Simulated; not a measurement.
# The vacancy V_Ga in GaP (F-43m) at charge −3, part 2 of 2

Wanted: the geometry of V_Ga at charge −3 in GaP (F-43m), and the states that it brings. We take a cell of 54 host atoms with 1 Ga taken out.

Plane-wave PAW DFT, r2SCAN and HSE06; relaxation and single points of a defect supercell at fixed charge in a uniform background.

So far: Starting point; Geometry, r2SCAN.

**3. Single point on the relaxed structure**

Level of this step: plane-wave PAW DFT, r2SCAN; single point of a supercell at fixed charge in a uniform background; PAW set soft_1.

This run also reports how far each state near the gap is spread.

The input, qm3.semi/input.yaml:

```yaml
crystal:
  checkpoint: "../qm3.relax.run"
  host: checkpoint
total_charge: -3
basis:
  ecutwfc: 500
  xc_grid: 2
hamiltonian:
  xc: r2scan
  pseudopotentials: { kind: paw, paw: { folder: soft_1 } }
kpoints:
  mp_grid: { grid: [2, 2, 2], shift: [0.5, 0.5, 0.5] }
scf:
  occupations: { method: fermi_dirac, width: 0.01 }
  max_iter: 60
output:
  forces: true
  charged_corrections:
    epsilon: 10.68
    static_epsilon: 12.72
    defect_position: [0.666667, 0.333333, 0.666667]
  eigenvalues: true
  eigenstates: { localisation: true }
checkpoint:
  read: "../qm3.relax.run"
  write: "../qm3.semi.run"
  compress: false
  write_wavefunctions: false
  write_every: 100000
```

Launch:

```console
> dft run input.yaml --threads 32 --pin off --max-ram 84787MiB --backend cuda --events-out ev --progress --plain --runs-dir out --max-vram 78GiB
```

Numbers of over 12 decimals in the logs are rounded to 6 here.

The program printed:

```text
[...]
crystal.checkpoint: the structure is that of <dir>, a `relax` run, at its step 4: its result, under r2scan at a charge of -3 e; 53 atoms read, 0 with a starting moment; crystal.structure_sha256 for this input is
[...]
device memory: the entry about to start is reckoned to put 14.4 GiB on a device that reports 117.8 GiB free (of which the cap on the GPU budget leaves the run 78.0 GiB)
GPU FFT provider: cuFFT
GPU libraries: cuBLAS 13.8.1, cuFFT 12.4.0, cuSOLVER 12.3.2
GPU matrix products: emulated (plane waves: as basis.precision tells), large ones in fixed point in workspaces of 1.00 GiB
Crystal: 53 atoms, lattice volume = 1093.658 Å³
Basis set: ecut = 500 eV, 27725 PW (Γ), exchange–correlation on 180×180×180 points (8 copies of the dense FFT grid, shifted against one another)
Bands: 291, of which v1, the nominal top of the filled ones, is band 238 counted from 1 (237 counted from 0)
Symmetry: 1 space group operations
[...]
k-points: 4 of 8 (time reversal used)
[...]
GPU buffer pool allocated for 729000 grid points (all kernels)
GPU transforms: local potential and band sums: pruned to the plane-wave sphere, on 90×90×90
[...]
SCF iter   2: F=-119047.759265 eV  HF=-119047.759265 eV  |Δ(HF+E_count)|=   1.16e-8  Δρ=9.92e-7  dr2=1.18e-8  dr2_τ=1.14e-10  Hψ=3084
SCF 1 converged in 2 iterations: F = -119047.759265 eV  dr2 = 1.18e-8
[...]
SCF converged after 2 iterations
Free energy (F): -119047.759265 eV
[...]
Internal energy: -119047.759265 eV  (E = F + TS)
E sigma→0 (E₀):  -119047.759265 eV
Fermi energy:    7.845471 eV
[...]
--- Forces (eV/Å), atoms counted from 1 ---
  atom   1  Ga     0.00081881    -0.00007077     0.00052515
  atom   2  P     -0.00047217     0.00088845     0.00117348
  [... 2 atoms left out ...]
  atom   5  Ga    -0.00181334     0.00130125    -0.00261780
  [... 1 atom left out ...]
  [... 47 more lines of this table ...]
  max |Σ_I F_I| component: 3.07e-4 eV/Å
--- Charged-cell corrections in eV (Makov–Payne, q = -3.000 e, ε = 10.680 of the electrons, 12.720 with the ions) ---
[...]
E_corr1          = +1.700874  (monopole, q²α_M/2εL)
  F Makov-Payne    = n/a  (the rows are of the electrons' constant alone; dft place-levels tells what screens the charge)
[...]
--- Band table (eV) ---
[...]
```

The job ended after 2.9 s (1 × NVIDIA GB200 with 32 threads of Arm Neoverse V2, shared host; peak memory 2 GiB).

States next to the filling edge at the first k-point, on the run's own zero (eigenstates.tsv). The participation number counts the atoms that a state is spread over, of 53; bands count from 0.

```csv
spin,band,energy (eV),occupation,participation,largest share on,share
both,232,5.928,2.00,33.5,P22,0.06
both,233,6.296,2.00,35.7,P40,0.05
both,234,6.296,2.00,35.7,P24,0.05
both,235,6.549,2.00,5.7,P22,0.39
both,236,7.035,2.00,8.5,P28,0.28
both,237,7.036,2.00,8.5,P24,0.27
both,238,8.676,0.00,46.6,Ga21,0.03
both,239,8.753,0.00,51.1,P49,0.03
both,240,8.753,0.00,51.1,Ga31,0.03
both,241,8.851,0.00,48.1,P8,0.03
both,242,9.060,0.00,40.8,Ga17,0.03
```

Under r2SCAN at the first k-point of a 2×2×2 shifted mesh, the highest filled state is spread over 9 of 53 atoms, and the lowest empty one, 1.64 eV above it, is spread over 47 of 53 atoms.

**4. Levels and charges at this geometry, HSE06**

Exact exchange opens the gap and lessens the self-interaction that spreads bound carriers; this run is a single point, since a relaxation would cost many times more. This run also reports how far each state near the gap is spread.

qm3.hybm/input.yaml, as its differences from qm3.semi/input.yaml of step 3:

```diff
@@ -5,6 +5,6 @@
 basis:
-  ecutwfc: 500
+  ecutwfc: 420
   xc_grid: 2
 hamiltonian:
-  xc: r2scan
+  xc: hse06
   pseudopotentials: { kind: paw, paw: { folder: soft_1 } }
@@ -24,4 +24,3 @@
 checkpoint:
-  read: "../qm3.relax.run"
-  write: "../qm3.semi.run"
+  write: "../qm3.hybm.run"
   compress: false
```

The program printed:

```text
[...]
Crystal: 53 atoms, lattice volume = 1093.658 Å³
Basis set: ecut = 420 eV, 21331 PW (Γ), exchange–correlation on 160×160×160 points (8 copies of the dense FFT grid, shifted against one another)
Bands: 291, of which v1, the nominal top of the filled ones, is band 238 counted from 1 (237 counted from 0)
Symmetry: 1 space group operations
[...]
k-points: 4 of 8 (time reversal used)
[...]
SCF iter   1: F=—  HF=-118762.801210 eV  |Δ(HF+E_count)|=         —  Δρ=4.03e-2  dr2=2.22e1  Hψ=3399
[...]
SCF iter   2: F=—  HF=-118760.083178 eV  |Δ(HF+E_count)|=    2.72e0  Δρ=2.49e-2  dr2=3.40e0  Hψ=3814
[...]
SCF iter   7: F=-118760.029761 eV  HF=-118760.029853 eV  |Δ(HF+E_count)|=   5.57e-5  Δρ=5.53e-5  dr2=1.03e-4  Hψ=3285
SCF 1 stopped early in 7 iterations: F = -118760.029761 eV  dr2 = 1.03e-4
[...]
SCF 4 converged in 2 iterations: F = -118787.791655 eV  dr2 = 1.81e-8
[...]
hybrid SCF converged: 3 outer / 17 inner (+7 warm-up), last move |dexx| = 3.21e-8 eV, tail = 4.31e-8 eV
Stability not checked: this state was not tested for a lower state beside it, because the functional holds exact exchange (a hybrid, or Hartree-Fock), whose exchange loop this test does not read (fock_operator; see scf.lower_state_search)
Free energy (F): -118787.791655 eV
[...]
Internal energy: -118787.791655 eV  (E = F + TS)
E sigma→0 (E₀):  -118787.791655 eV
Fermi energy:    7.794735 eV
[...]
--- Forces (eV/Å), atoms counted from 1 ---
  atom   1  Ga     0.00120054    -0.00187133     0.00087740
  atom   2  P     -0.00077073    -0.00275558     0.00087513
  [... 2 atoms left out ...]
  atom   5  Ga     0.00138135    -0.00073567     0.00392290
  [... 1 atom left out ...]
  [... 47 more lines of this table ...]
  max |Σ_I F_I| component: 1.35e-5 eV/Å
[...]
E_corr1          = +1.700874  (monopole, q²α_M/2εL)
[...]
--- Band table (eV) ---
[...]
```

Wall time 25 s (1 × NVIDIA GB200 with 32 threads); peak memory 4 GiB.

Under HSE06 at a 2×2×2 shifted mesh the largest force component on this structure is 0.04 eV/Å.

Under HSE06 at the first k-point of a 2×2×2 shifted mesh, the highest filled state is spread over 9 of 53 atoms, and the lowest empty one, 2.09 eV above it, is spread over 46 of 53 atoms.

From the caveats of place-levels on the HSE06 run of this state at a 2×2×2 shifted mesh, each cut to its opening words:

- charge −3: how wide its charge is, is not read beside other atoms or cores, and a band state would take no correction
- charge −3: its alignment with the host at atomic sites is doubtful: the mean over the far sites moves by +0.1116 eV from their farther parts to their nearer, more than [...]

**5. What came out**

- charge: −3
- total moment: none, the run has no spin polarisation
- energy gained in the first finished relaxation of this state as set up: 1.70 eV, from the randomly displaced start
- largest displacement from the ideal sites (r2SCAN): 0.21 Å
- atoms nearest to the centre (r2SCAN): P 2.14, P 2.16, P 2.16, P 2.17, Ga 3.75, Ga 3.76, Ga 3.76, Ga 3.77, Ga 3.77, Ga 3.77, Ga 3.78, Ga 3.78, Ga 3.78, Ga 3.78 Å
- correction by place-levels, image charge and alignment (HSE06): 2.05 eV
- highest filled state at the first k-point (r2SCAN, 2×2×2 shifted mesh): spread over 9 of 53 atoms
- lowest empty state at the first k-point (r2SCAN, 2×2×2 shifted mesh): 1.64 eV above it, spread over 47 of 53 atoms
- highest filled state at the first k-point (HSE06, 2×2×2 shifted mesh): spread over 9 of 53 atoms
- lowest empty state at the first k-point (HSE06, 2×2×2 shifted mesh): 2.09 eV above it, spread over 46 of 53 atoms

What this shows: At charge −3 the cell relaxes by 1.70 eV from its start (a figure that depends in part on that start) in its first finished relaxation; after the last one (r2SCAN) atoms stand up to 0.21 Å from the ideal sites; at the first k-point (r2SCAN, 2×2×2 shifted mesh) the highest filled state is spread over 9 of 53 atoms and the lowest empty one lies 1.64 eV above it. place-levels (HSE06) holds charge −3 at 0 μB, and puts (−2/−3) at 1.16 eV above the valence top, with a gap of 2.29 eV. The energy fell by 1.699 eV from the randomly displaced start; against the sites as typed, P22 ends farthest off, by 0.21 Å, once the mean shift is taken out. What this leaves open (r2SCAN results): r2SCAN makes the gap too small and tends to spread out bound carriers.

[Logs are printed without paths, hosts, clocks, repeated set-up lines and the standing remarks that a program may print on its own settings, such as how far it seeks lower states.]

[Hosts, paths, dates, database ids (printed as entryN), source tags and the programs' standing remarks are cut or masked in the printed files.]

[A defect's name tells the site on which it was built; relaxed atoms can leave that site.]

[For some hosts the program warned that the k-mesh of the response run may be too coarse for force constants and the static dielectric constant; such warnings are not shown here.]
